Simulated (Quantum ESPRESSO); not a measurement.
# Calculated records

```
! title: CaSe (Fm-3m): zone-centre phonons
! method: DFT LDA, scalar-relativistic, plane waves, GBRV ultrasoft pseudopotentials
! program: Quantum ESPRESSO 7.5
! settings of one run: cutoff 40 Ry, 8×8×8 k-mesh, fixed occupations, response threshold 1.00e-18, field response on, q point (0, 0, 0)
! notes: The database entry behind the starting cell differs from later determinations by our own check (0.1 to 0.3 % short, probably kX units). Left out of this account: PBE with GBRV ultrasoft, since it is gradient-corrected and no frozen-mode check or second program bears its response out; PBEsol with GBRV ultrasoft, since it is gradient-corrected and no frozen-mode check or second program bears its response out. What is said of the levels holds for those shown. These are harmonic frequencies at zero temperature: anharmonic shifts and linewidths and thermal expansion are left out.
! space group after relaxation: Fm-3m
! volume per atom: 24.3 Å³
! gap on the k-mesh: 1.71 eV
! highest optical zone-centre mode (no LO-TO term): 191.8 cm⁻¹
! highest mode moved by the LO-TO term: 267.6 cm⁻¹
! mean high-frequency dielectric constant: 6.08
! largest Born charge in size (third of the trace): 2.36 e
! mean static dielectric constant: 11.8
! imaginary optical modes at the zone centre (no q mesh in this session): none
CELL_PARAMETERS angstrom
0.00000 2.89588 2.89588
2.89588 0.00000 2.89588
2.89588 2.89588 0.00000
ATOMIC_POSITIONS crystal
Ca 0.00000 0.00000 0.00000
Se 0.50000 0.50000 0.50000
```

```
! title: KBr (Fm-3m): zone-centre phonons
! method: DFT LDA, scalar-relativistic, plane waves, PseudoDojo norm-conserving pseudopotentials
! program: Quantum ESPRESSO 7.5
! settings of one run: cutoff 72 Ry, 6×6×6 k-mesh, fixed occupations, response threshold 1.00e-18, field response on, q point (0, 0, 0)
! notes: Left out of this account: PBE with PseudoDojo NC, since it is gradient-corrected and no frozen-mode check or second program bears its response out; PBEsol with PseudoDojo NC, since it is gradient-corrected and no frozen-mode check or second program bears its response out. What is said of the levels holds for those shown. These are harmonic frequencies at zero temperature: anharmonic shifts and linewidths and thermal expansion are left out.
! space group after relaxation: Fm-3m
! volume per atom: 32.3 Å³
! gap on the k-mesh: 4.32 eV
! highest optical zone-centre mode (no LO-TO term): 130.1 cm⁻¹
! highest mode moved by the LO-TO term: 172.3 cm⁻¹
! mean high-frequency dielectric constant: 2.77
! largest Born charge in size (third of the trace): 1.10 e
! mean static dielectric constant: 4.85
! imaginary optical modes at the zone centre (no q mesh in this session): none
CELL_PARAMETERS angstrom
0.00000 3.18493 3.18493
3.18493 0.00000 3.18493
3.18493 3.18493 0.00000
ATOMIC_POSITIONS crystal
K 0.00000 0.00000 0.00000
Br 0.50000 0.50000 0.50000
```

Measured cost of this study's runs, whether or not they are used above (LDA, 2 atoms), on shared hosts:

| program | run | formula | k-mesh | cutoff | hardware | runs | wall time |
| --- | --- | --- | --- | --- | --- | --- | --- |
| Quantum ESPRESSO's pw.x | SCF | KBr | 6×6×6 | 72 Ry | 4 MPI ranks of AMD EPYC (Zen 3) | 2 | 8.7 to 14 s each |
| Quantum ESPRESSO's pw.x | cell relaxation | KBr | 6×6×6 | 86 Ry | 4 MPI ranks of AMD EPYC (Zen 3) | 1 | 82 s |
| Quantum ESPRESSO's ph.x | phonons by linear response | KBr | 6×6×6 | 72 Ry | 4 MPI ranks of AMD EPYC (Zen 3) | 1 | 2.8 min |
| Quantum ESPRESSO's dynmat.x | zone-centre modes, IR and Raman | KBr | 6×6×6 | 72 Ry | 1 thread of AMD EPYC (Zen 3) | 2 | 0.77 to 0.84 s each |
| Quantum ESPRESSO's pw.x | SCF | CaSe | 6×6×6 | 40 Ry | 4 MPI ranks of AMD EPYC (Zen 3) | 1 | 5.8 s |
| Quantum ESPRESSO's pw.x | cell relaxation | CaSe | 8×8×8 | 48 Ry | 4 MPI ranks of AMD EPYC (Zen 3) | 1 | 59 s |
| Quantum ESPRESSO's pw.x | SCF | CaSe | 8×8×8 | 40 Ry | 4 MPI ranks of AMD EPYC (Zen 3) | 1 | 11 s |
| Quantum ESPRESSO's ph.x | phonons by linear response | CaSe | 8×8×8 | 40 Ry | 4 MPI ranks of AMD EPYC (Zen 3) | 1 | 2.1 min |
| Quantum ESPRESSO's dynmat.x | zone-centre modes, IR and Raman | CaSe | 8×8×8 | 40 Ry | 1 thread of AMD EPYC (Zen 3) | 2 | 0.82 s each |

Each time is that of one step. Some steps read the files of earlier runs, which need not all be listed here.

[Host names and launcher messages were left out of these logs when they were recorded.]

[Logs are printed without paths, hosts, clocks, repeated set-up lines and the standing remarks that a program may print on its own settings, such as how far it seeks lower states.]

[Hosts, paths, dates, database ids (printed as entryN), source tags and the programs' standing remarks are cut or masked in the printed files.]
